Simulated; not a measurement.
## Band gap of KSrYWO6 (F-43m) from density functionals to GW

Aim: the gap of KSrYWO6 (F-43m) at several levels of theory on one structure, with the time that each takes.

Program: an electronic-structure code. Level of theory: density functionals, hybrids and G0W0, plane waves, PAW. Results are calculated unless marked as measured.

## (1) The starting structure

It takes space group F-43m (No. 216, cubic). Conventional cell: a = 8.387 Å, b = 8.387 Å, c = 8.387 Å, α = 90.00°, β = 90.00°, γ = 90.00°. K has 12 O at 2.97 Å nearest. Nearest to Sr lie 12 O at 2.97 Å. Nearest to Y lie 6 O at 2.24 Å. W has 6 O at 1.95 Å nearest. Nearest to O lie 1 W at 1.95 Å and 1 Y at 2.24 Å and 2 K at 2.97 Å and 2 Sr at 2.97 Å. Farther neighbours and most contacts between anions are not listed.

The cell and positions are those that the Materials Project relaxed with its own functionals (PBE, PBE+U or r2SCAN), kept fixed. At the settings of the band run the largest force is still 0.43 eV/Å. Spin-orbit coupling is left out unless a step names it.

## (2) LDA on the 6×6×6 mesh

This step: DFT, LDA, plane waves, PAW; PAW set soft_1.

input.yaml

```yaml
crystal:
  lattice:
    - [0.0, 4.19349146, 4.19349146]
    - [4.19349146, 0.0, 4.19349146]
    - [4.19349146, 4.19349146, 0.0]
  atoms:
    - { symbol: K, position: [0.25, 0.25, 0.25] }
    - { symbol: Sr, position: [0.75, 0.75, 0.75] }
    - { symbol: "Y", position: [0.5, 0.5, 0.5] }
    - { symbol: W, position: [0.0, 0.0, 0.0] }
    - { symbol: O, position: [0.76724227, 0.23275773, 0.23275773] }
    - { symbol: O, position: [0.23275773, 0.76724227, 0.76724227] }
    - { symbol: O, position: [0.76724227, 0.76724227, 0.23275773] }
    - { symbol: O, position: [0.23275773, 0.23275773, 0.76724227] }
    - { symbol: O, position: [0.23275773, 0.76724227, 0.23275773] }
    - { symbol: O, position: [0.76724227, 0.23275773, 0.76724227] }
kpoints:
  mp_grid: { grid: [6, 6, 6] }
  band_path:
    path:
      - [0.0, 0.0, 0.0]
      - [-0.5, -0.5, 0.0]
      - [-0.375, -0.375, 0.25]
      - [-0.375, 0.0, 0.375]
      - [0.0, 0.0, 0.5]
      - [-0.5, -0.25, 0.25]
      - [-0.2, -0.2, 0.0]
    npoints: 1
hamiltonian:
  xc: lda
  pseudopotentials: { kind: paw, paw: { folder: soft_1 }, xc_functional: pbe }
scf:
  occupations: { method: fixed }
  n_extra_bands: 7
output:
  eigenvalues: true
  forces: true
  stress: true
```

Run with:

```
$ dft run input.yaml --threads 2 --pin off --max-ram 92160MiB --backend cuda --events-out ev --progress --plain --runs-dir out --devices 1 --max-vram 13GiB
```

Numbers of over 12 decimals in the logs are rounded to 6 here.

The program printed:

```text
scf.n_extra_bands = 7 over 40 filled bands (N_el = 80.0): the run solves 47 bands
GPUs: using 1 of 1 available (devices: 1).
Engine: dft, x86_64-unknown-linux-gnu
Pseudopotentials: kind: paw
Pseudopotential: K, paw, valence charge 9, recommended cutoff 420 eV (normal), soft_1/K.paw
Pseudopotential: Sr, paw, valence charge 10, recommended cutoff 420 eV (normal), soft_1/Sr.paw
Pseudopotential: Y, paw, valence charge 11, recommended cutoff 420 eV (normal), soft_1/Y.paw
Pseudopotential: W, paw, valence charge 14, recommended cutoff 420 eV (normal), soft_1/W.paw
Pseudopotential: O, paw, valence charge 6, recommended cutoff 420 eV (normal), soft_1/O.paw
Functional definition: SPW92
  exchange = slater_x
  correlation = pw_c
device memory: the entry about to start is reckoned to put 2.5 GiB on a device that reports 27.8 GiB free (of which the cap on the GPU budget leaves the run 13.0 GiB)
GPU FFT provider: cuFFT
GPU libraries: cuBLAS 13.8.2, cuFFT 12.4.0, cuSOLVER 12.3.4
Crystal: 10 atoms, lattice volume = 147.488 Å³
Basis set: ecut = 420 eV, 2891 PW (Γ)
Bands: 47, of which v1, the nominal top of the filled ones, is band 40 counted from 1 (39 counted from 0)
Symmetry: 24 space group operations
Space group: F-43m (ITA 216), of the structure as read, at distance tolerance 5.3e-5 Å
k-points: 16 of 216 (time reversal used)
Non-local potential: K, projectors of the file, l = 0: 3, l = 1: 2, l = 2: 2
Non-local potential: Sr, projectors of the file, l = 0: 3, l = 1: 2, l = 2: 2
Non-local potential: Y, projectors of the file, l = 0: 3, l = 1: 2, l = 2: 2, l = 3: 1
Non-local potential: W, projectors of the file, l = 0: 3, l = 1: 2, l = 2: 2, l = 3: 1
Non-local potential: O, projectors of the file, l = 0: 2, l = 1: 2, l = 2: 1
PAW form: soft (Blöchl's): semilocal exchange-correlation on the pseudo side does not see the compensation charge
PAW frozen core: K, regenerated for the run's functional, and the local potential with it (the file was generated under x = pbe(κ = 0.804, μ = 0.219515), c = pbe(β = 0.066725))
PAW frozen core: Sr, regenerated for the run's functional, and the local potential with it (the file was generated under x = pbe(κ = 0.804, μ = 0.219515), c = pbe(β = 0.066725))
PAW frozen core: Y, regenerated for the run's functional, and the local potential with it (the file was generated under x = pbe(κ = 0.804, μ = 0.219515), c = pbe(β = 0.066725))
PAW frozen core: W, regenerated for the run's functional, and the local potential with it (the file was generated under x = pbe(κ = 0.804, μ = 0.219515), c = pbe(β = 0.066725))
PAW frozen core: O, regenerated for the run's functional, and the local potential with it (the file was generated under x = pbe(κ = 0.804, μ = 0.219515), c = pbe(β = 0.066725))
PAW one-centre angular grid: K, 110 points (default); XC on 64 Gauss nodes
PAW one-centre angular grid: Sr, 110 points (default); XC on 64 Gauss nodes
PAW one-centre angular grid: Y, 590 points (default); XC on 64 Gauss nodes
PAW one-centre angular grid: W, 590 points (default); XC on 64 Gauss nodes
PAW one-centre angular grid: O, 110 points (default); XC on 64 Gauss nodes
Initial density: superposition of atomic densities (chi_scale 0.1, normalization cell, long waves kept (reshape's long-wave potential 0.02 eV rms))
Initial wavefunctions: pseudopotential atomic-orbital guess
GPU buffer pool allocated for 64000 grid points (all kernels)
GPU transforms: local potential and band sums: pruned to the plane-wave sphere, on 40×40×40
Functional: x = slater, c = lda
SCF iter   1: F=—  HF=-22167.928390 eV  |F-HF|=—  |Δ(HF+E_count)|=         —  Δρ=8.05e-2  dr2=2.62e1  ethr=3.10e-3  ⟨swp⟩=6.2  Hψ=3003  notcnv=0  defer=62
preconditioner: auto → Resta (q_TF=auto, 2.464 Å⁻¹)  ε∞=4.2  [insulator: Δε(μ)=2.886 eV  Ē_g=13.874 eV  n_scr=26 (ndim 8)  ℏωp=24.8 eV  f_vac=0.000  ε∞_Penn≈4.2]
SCF iter   2: F=—  HF=-22161.490884 eV  |F-HF|=—  |Δ(HF+E_count)|=    6.44e0  Δρ=2.87e-2  dr2=1.61e0  ethr=3.10e-3  ⟨swp⟩=4.6  Hψ=2149  notcnv=0  defer=68
SCF iter   3: F=—  HF=-22161.108151 eV  |F-HF|=—  |Δ(HF+E_count)|=   3.83e-1  Δρ=1.06e-2  dr2=1.61e-1  ethr=2.01e-3  ⟨swp⟩=3.2  Hψ=1377  notcnv=0  defer=66
SCF iter   4: F=—  HF=-22161.084960 eV  |F-HF|=—  |Δ(HF+E_count)|=   2.32e-2  Δρ=6.22e-3  dr2=3.82e-2  ethr=2.01e-4  ⟨swp⟩=2.1  Hψ=1393  notcnv=0  defer=71
SCF iter   5: F=—  HF=-22161.078085 eV  |F-HF|=—  |Δ(HF+E_count)|=   6.87e-3  Δρ=2.09e-3  dr2=7.52e-3  ethr=4.78e-5  ⟨swp⟩=2.4  Hψ=1240  notcnv=0  defer=74
SCF iter   6: F=—  HF=-22161.077388 eV  |F-HF|=—  |Δ(HF+E_count)|=   6.97e-4  Δρ=9.07e-4  dr2=1.99e-3  ethr=9.40e-6  ⟨swp⟩=2.9  Hψ=1252  notcnv=0  defer=73
SCF iter   7: F=—  HF=-22161.077104 eV  |F-HF|=—  |Δ(HF+E_count)|=   2.85e-4  Δρ=3.87e-4  dr2=3.62e-4  ethr=2.48e-6  ⟨swp⟩=2.0  Hψ=1042  notcnv=0  defer=71
SCF iter   8: F=—  HF=-22161.076946 eV  |F-HF|=—  |Δ(HF+E_count)|=   1.58e-4  Δρ=7.58e-5  dr2=1.50e-5  ethr=4.52e-7  ⟨swp⟩=2.0  Hψ=793  notcnv=0  defer=66
SCF iter   9: F=—  HF=-22161.076844 eV  |F-HF|=—  |Δ(HF+E_count)|=   1.02e-4  Δρ=7.92e-6  dr2=1.74e-7  ethr=1.88e-8  ⟨swp⟩=2.2  Hψ=1109  notcnv=0  defer=64
SCF iter  10: F=-22161.076844 eV  HF=-22161.076844 eV  |F-HF|=4.63e-9  |Δ(HF+E_count)|=   4.25e-8  Δρ=1.50e-6  dr2=7.02e-9  ethr=1.25e-10  ⟨swp⟩=16.9  Hψ=4652  notcnv=0
SCF 1 converged in 10 iterations: F = -22161.076844 eV  dr2 = 7.02e-9
[...]
device memory: the entry about to start is reckoned to put 1.7 GiB on a device that reports 27.8 GiB free (of which the cap on the GPU budget leaves the run 13.0 GiB)
NSCF: frozen V_eff on 7 k-points
SCF converged after 10 iterations
Free energy (F): -22161.076844 eV
Harris-Foulkes:  -22161.076844 eV  (|F-HF|=4.63e-9)
Internal energy: -22161.076844 eV  (E = F + TS)
E sigma→0 (E₀):  -22161.076844 eV
Fermi energy:    7.392506 eV
--- Per-component energies (eV) ---
  E_band       = -539.917612
  E_kinetic    = 2217.269772
  E_local      = -4936.025207  (includes V_loc(G=0)·N_el)
  E_nonlocal   = 586.686477
  E_hartree    = 1717.750383
  E_xc         = -1170.264369
  E_vxc        = -1296.864677  (∫ρ·V_xc dr)
  E_paw        = -15281.708437  (= ΣΔE_a)
  E_vpaw       = -546.488536  (= ΣTr[D̂ρ^β])
  E_aug_tail   = 0.004851  (compensation charges beyond the density's cutoff)
  E_ewald      = -5296.536313
  E_core_change = 1.745998  (= ΣΔE_core)
  E_smearing   = -0.000000  (= −TS)
  E_closure    = 0.000000  (closes the sum)
  Σ components = -22161.076844   (vs F -22161.076844, Δ=0.00e0)
--- Forces (eV/Å), atoms counted from 1 ---
  atom   1  K     -0.00000000     0.00000000     0.00000000
  atom   2  Sr     0.00000000    -0.00000000    -0.00000000
  atom   3  Y     -0.00000000     0.00000000     0.00000000
  atom   4  W     -0.00000000     0.00000000     0.00000000
  atom   5  O     -0.70287583    -0.00000000     0.00000000
  atom   6  O      0.70287583     0.00000000    -0.00000000
  atom   7  O     -0.00000000     0.00000000     0.70287583
  atom   8  O      0.00000000     0.00000000    -0.70287583
  atom   9  O      0.00000000    -0.70287583    -0.00000000
  atom  10  O     -0.00000000     0.70287583     0.00000000
  max |Σ_I F_I| component: 1.12e-16 eV/Å
--- Stress (GPa, compression-positive) ---
      -11.532866       0.000000      -0.000000
        0.000000     -11.532866       0.000000
       -0.000000       0.000000     -11.532866
  P = ⅓ Tr σ = -11.5329 GPa (-115.329 kbar)
--- Band table (eV; the first three rows and the last of 16) ---
  k-point 0: bands = [... 36 lower, 6.8249, 7.3925, 7.3925, 7.3925, 9.7750, 9.7750, 9.7750, 11.9815, ... 3 higher]
  k-point 1: bands = [... 36 lower, 6.6593, 7.2722, 7.2722, 7.3326, 9.9657, 10.0349, 10.0349, 12.3712, ... 3 higher]
  k-point 2: bands = [... 36 lower, 6.5584, 7.0177, 7.0177, 7.1864, 10.3515, 10.5031, 10.5031, 13.0726, ... 3 higher]
  k-point 15: bands = [... 36 lower, 6.2986, 6.4746, 6.6540, 7.1879, 10.1780, 10.8942, 11.1790, 13.6783, ... 3 higher]
```

Run time: 9.7 s. Hardware: 1 × NVIDIA H100 80GB HBM3 (shared by 6 runs) with 2 threads of AMD EPYC 7R13 (Zen 3), shared host; peak memory 0.96 GiB; 9.1 s of CPU time.

This step gave:

- pressure: -11.53 GPa
- gap: 2.333 eV
- valence top at: Γ
- conduction bottom at: X
- least direct gap: 2.374 eV

The gap is indirect, with the least direct gap 0.04 eV higher. The pressure of -12 GPa says that this functional would shrink the cell; it is kept.

## (3) PBEsol on the 6×6×6 mesh

This step: DFT, PBEsol, plane waves, PAW; PAW set soft_1.

input.yaml, as its differences from that of step 2:

```diff
@@ -29,3 +29,3 @@
 hamiltonian:
-  xc: lda
+  xc: pbesol
   pseudopotentials: { kind: paw, paw: { folder: soft_1 }, xc_functional: pbe }
@@ -38 +38,5 @@
   stress: true
+  write_density: true
+  write_potential: true
+  elf: true
+  volumetric_format: npy
```

The program printed:

```text
[...]
GPUs: using 1 of 1 available (devices: 1).
[...]
GPU FFT provider: cuFFT
GPU libraries: cuBLAS 13.8.2, cuFFT 12.4.0, cuSOLVER 12.3.4
Crystal: 10 atoms, lattice volume = 147.488 Å³
Basis set: ecut = 420 eV, 2891 PW (Γ), exchange–correlation on 80×80×80 points (8 copies of the dense FFT grid, shifted against one another)
Bands: 47, of which v1, the nominal top of the filled ones, is band 40 counted from 1 (39 counted from 0)
Symmetry: 24 space group operations
[...]
k-points: 16 of 216 (time reversal used)
[...]
GPU buffer pool allocated for 64000 grid points (all kernels)
[...]
SCF iter   1: F=—  HF=-22444.945123 eV  |F-HF|=—  |Δ(HF+E_count)|=         —  Δρ=8.07e-2  dr2=2.62e1  ethr=3.10e-3  ⟨swp⟩=6.2  Hψ=2995  notcnv=0  defer=61
[...]
atom   5  O     -0.57302766    -0.00000000    -0.00000000
  atom   6  O      0.57302766     0.00000000    -0.00000000
  atom   7  O     -0.00000000     0.00000000     0.57302766
  atom   8  O      0.00000000    -0.00000000    -0.57302766
  atom   9  O      0.00000000    -0.57302766    -0.00000000
  atom  10  O     -0.00000000     0.57302766     0.00000000
  max |Σ_I F_I| component: 2.19e-16 eV/Å
--- Stress (GPa, compression-positive) ---
       -7.506840       0.000000      -0.000000
       -0.000000      -7.506840       0.000000
       -0.000000       0.000000      -7.506840
  P = ⅓ Tr σ = -7.5068 GPa (-75.068 kbar)
--- Band table (eV; the first three rows and the last of 16) ---
  k-point 0: bands = [... 36 lower, 7.0831, 7.6472, 7.6472, 7.6472, 10.0785, 10.0785, 10.0785, 12.3263, ... 3 higher]
  k-point 1: bands = [... 36 lower, 6.9165, 7.5279, 7.5279, 7.5874, 10.2694, 10.3366, 10.3366, 12.7157, ... 3 higher]
  k-point 2: bands = [... 36 lower, 6.8143, 7.2753, 7.2753, 7.4418, 10.6564, 10.8042, 10.8042, 13.4012, ... 3 higher]
  k-point 15: bands = [... 36 lower, 6.5588, 6.7354, 6.9145, 7.4444, 10.4836, 11.1943, 11.4752, 13.9622, ... 3 higher]
[key lines of the parts left out:]
SCF converged after 10 iterations
Free energy (F): -22438.315964 eV
Fermi energy:    7.647179 eV
```

It took 15 s on 1 × NVIDIA H100 80GB HBM3 (shared by 6 runs) with 2 threads; peak memory 1 GiB.

This step gave:

```
pressure             : -7.507 GPa
gap                  : 2.388 eV
valence top at       : Γ
conduction bottom at : X
least direct gap     : 2.425 eV
```

The gap stands +0.05 eV against LDA.

## (4) PBE on the 6×6×6 mesh

This step: DFT, PBE, plane waves, PAW; PAW set soft_1.

input.yaml, the sections that differ from step 3:

```yaml
kpoints:
  mp_grid: { grid: [6, 6, 6] }
  band_path:
    path:
      - [[0.0, 0.0, 0.0], [-0.5, -0.5, 0.0], [-0.375, -0.375, 0.25]]
      - [[-0.375, 0.0, 0.375], [0.0, 0.0, 0.0], [0.0, 0.0, 0.5], [-0.5, -0.25, 0.25], [-0.5, -0.5, 0.0]]
    npoints: 10
hamiltonian:
  xc: pbe
  pseudopotentials: { kind: paw, paw: { folder: soft_1 } }
scf:
  occupations: { method: fermi_dirac, width: 0.02 }
  n_extra_bands: 7
# crystal, output: as in step 3
```

The program printed:

```text
[...]
GPUs: using 1 of 1 available (devices: 1).
[...]
GPU FFT provider: cuFFT
GPU libraries: cuBLAS 13.8.2, cuFFT 12.4.0, cuSOLVER 12.3.4
Crystal: 10 atoms, lattice volume = 147.488 Å³
Basis set: ecut = 420 eV, 2891 PW (Γ), exchange–correlation on 80×80×80 points (8 copies of the dense FFT grid, shifted against one another)
[...]
k-point 0: bands = [... 36 lower, 7.2305, 7.7907, 7.7907, 7.7907, 10.2938, 10.2938, 10.2938, 12.6363, ... 3 higher]
  k-point 1: bands = [... 36 lower, 7.0668, 7.6742, 7.6742, 7.7320, 10.4801, 10.5438, 10.5438, 13.0179, ... 3 higher]
  k-point 2: bands = [... 36 lower, 6.9694, 7.4269, 7.4269, 7.5891, 10.8588, 10.9990, 10.9990, 13.6572, ... 3 higher]
  k-point 15: bands = [... 36 lower, 6.7209, 6.8895, 7.0741, 7.5922, 10.6871, 11.3754, 11.6456, 14.1526, ... 3 higher]
[key lines of the parts left out:]
SCF converged after 9 iterations
Free energy (F): -22733.559162 eV
Fermi energy:    9.021277 eV
P = ⅓ Tr σ = -3.0053 GPa (-30.053 kbar)
```

It took 5.8 s on 1 × NVIDIA H100 80GB HBM3 (shared by 6 runs) with 2 threads; peak memory 1 GiB; 6 s of CPU time.

This step gave:

```yaml
pressure: -3.005 GPa
gap: 2.462 eV
valence_top_at: Γ
conduction_bottom_at: X
least_direct_gap: 2.498 eV
```

The gap stands +0.13 eV against LDA.

## (5) PBE+SOC on the 6×6×6 mesh

The many-body steps leave out spin-orbit coupling, so its effect is taken from a two-component run, with twice the bands.

This step: DFT, PBE with spin-orbit coupling, plane waves, PAW; PAW set soft_1.

input.yaml, the sections that differ from step 4:

```yaml
kpoints:
  mp_grid: { grid: [6, 6, 6] }
  band_path:
    path:
      - [0.0, 0.0, 0.0]
      - [-0.5, -0.5, 0.0]
      - [-0.375, -0.375, 0.25]
      - [-0.375, 0.0, 0.375]
      - [0.0, 0.0, 0.5]
      - [-0.5, -0.25, 0.25]
      - [-0.2, -0.2, 0.0]
    npoints: 1
hamiltonian:
  xc: pbe
  pseudopotentials: { kind: paw_fr, paw: { folder: soft_1 } }
scf:
  occupations: { method: fixed }
  n_extra_bands: 14
magnetization:
  noncollinear: true
  spin_orbit: true
# crystal, output: as in step 4
```

The program printed:

```text
[...]
GPUs: using 1 of 1 available (devices: 1).
[...]
non-collinear run that drives no moment, with spin-orbit: no starting moment large enough to seed its density (crystal.atoms[].spin), no starting occupations that ask for one, no magnetisation constraint and no magnetic field, so the semilocal B_xc is pinned to zero
[...]
k-point 1: bands = [... 76 lower, 7.6788, 7.6789, 7.7307, 7.7307, 10.3782, 10.3782, 10.4292, 10.4326, ... 10 higher]
  k-point 2: bands = [... 76 lower, 7.4333, 7.4336, 7.5871, 7.5871, 10.7599, 10.7599, 10.8803, 10.8838, ... 10 higher]
  k-point 15: bands = [... 76 lower, 7.0728, 7.0729, 7.5897, 7.5905, 10.6526, 10.6571, 11.3185, 11.3198, ... 10 higher]
[key lines of the parts left out:]
SCF converged after 10 iterations
Magnetization: |M| = 0.0000 μB,  M = (+0.0000, +0.0000, +0.0000) μB
Free energy (F): -22759.551348 eV
Fermi energy:    7.794286 eV
P = ⅓ Tr σ = -3.0717 GPa (-30.717 kbar)
```

The job ended after 8.8 s (1 × NVIDIA H100 80GB HBM3 (shared by 6 runs) with 2 threads; peak memory 1.3 GiB; 12 s of CPU time).

Numbers from this step:

```
pressure             : -3.072 GPa
gap                  : 2.385 eV
valence top at       : Γ
conduction bottom at : Γ
least direct gap     : 2.385 eV
```

The gap stands −0.08 eV against PBE, and the conduction bottom moves to Γ.

## (6) r2SCAN on the 6×6×6 mesh

The meta-GGA depends on the orbitals through the kinetic-energy density, which usually opens the gap somewhat.

This step: DFT, r2SCAN, plane waves, PAW; PAW set soft_1.

input.yaml, as its differences from that of step 5:

```diff
@@ -29,10 +29,7 @@
 hamiltonian:
-  xc: pbe
-  pseudopotentials: { kind: paw_fr, paw: { folder: soft_1 } }
+  xc: r2scan
+  pseudopotentials: { kind: paw, paw: { folder: soft_1 } }
 scf:
   occupations: { method: fixed }
-  n_extra_bands: 14
-magnetization:
-  noncollinear: true
-  spin_orbit: true
+  n_extra_bands: 7
 output:
```

The program printed:

```text
[...]
GPUs: using 1 of 1 available (devices: 1).
[...]
GPU FFT provider: cuFFT
GPU libraries: cuBLAS 13.8.2, cuFFT 12.4.0, cuSOLVER 12.3.4
Crystal: 10 atoms, lattice volume = 147.488 Å³
Basis set: ecut = 500 eV, 3719 PW (Γ), exchange–correlation on 180×180×180 points (64 copies of the dense FFT grid, shifted against one another)
[...]
k-point 0: bands = [... 36 lower, 6.8415, 7.4253, 7.4253, 7.4253, 10.2873, 10.2873, 10.2873, 13.0013, ... 3 higher]
  k-point 1: bands = [... 36 lower, 6.6789, 7.3086, 7.3086, 7.3644, 10.4672, 10.5251, 10.5251, 13.3803, ... 3 higher]
  k-point 2: bands = [... 36 lower, 6.5786, 7.0592, 7.0592, 7.2164, 10.8318, 10.9618, 10.9618, 13.9839, ... 3 higher]
  k-point 15: bands = [... 36 lower, 6.3360, 6.5014, 6.7048, 7.2247, 10.6579, 11.3242, 11.5866, 14.4117, ... 3 higher]
[key lines of the parts left out:]
SCF converged after 10 iterations
Free energy (F): -22780.993958 eV
Fermi energy:    7.425283 eV
P = ⅓ Tr σ = -6.7533 GPa (-67.533 kbar)
```

The job ended after 6.5 s (1 × NVIDIA H100 80GB HBM3 (shared by 6 runs) with 2 threads; peak memory 1.2 GiB).

This step gave:

```yaml
pressure: -6.753 GPa
gap: 2.817 eV
valence_top_at: Γ
conduction_bottom_at: X
least_direct_gap: 2.856 eV
```

The gap stands +0.48 eV against LDA.

[end of part 1 of 2]

[Paths, hosts, dates, memory and timing lines, banners, echoed tables and standing remarks are left out of the program output.]

[Logs are printed without paths, hosts, clocks, repeated set-up lines and the standing remarks that a program may print on its own settings, such as how far it seeks lower states.]

[Runs of the session that timed out or met a known fault of the program may be left out.]

[Cells called generated may have been cut or substituted from an entry of the Crystallography Open Database or the Materials Project.]

[Hosts, paths, dates, database ids (printed as entryN), source tags and the programs' standing remarks are cut or masked in the printed files.]
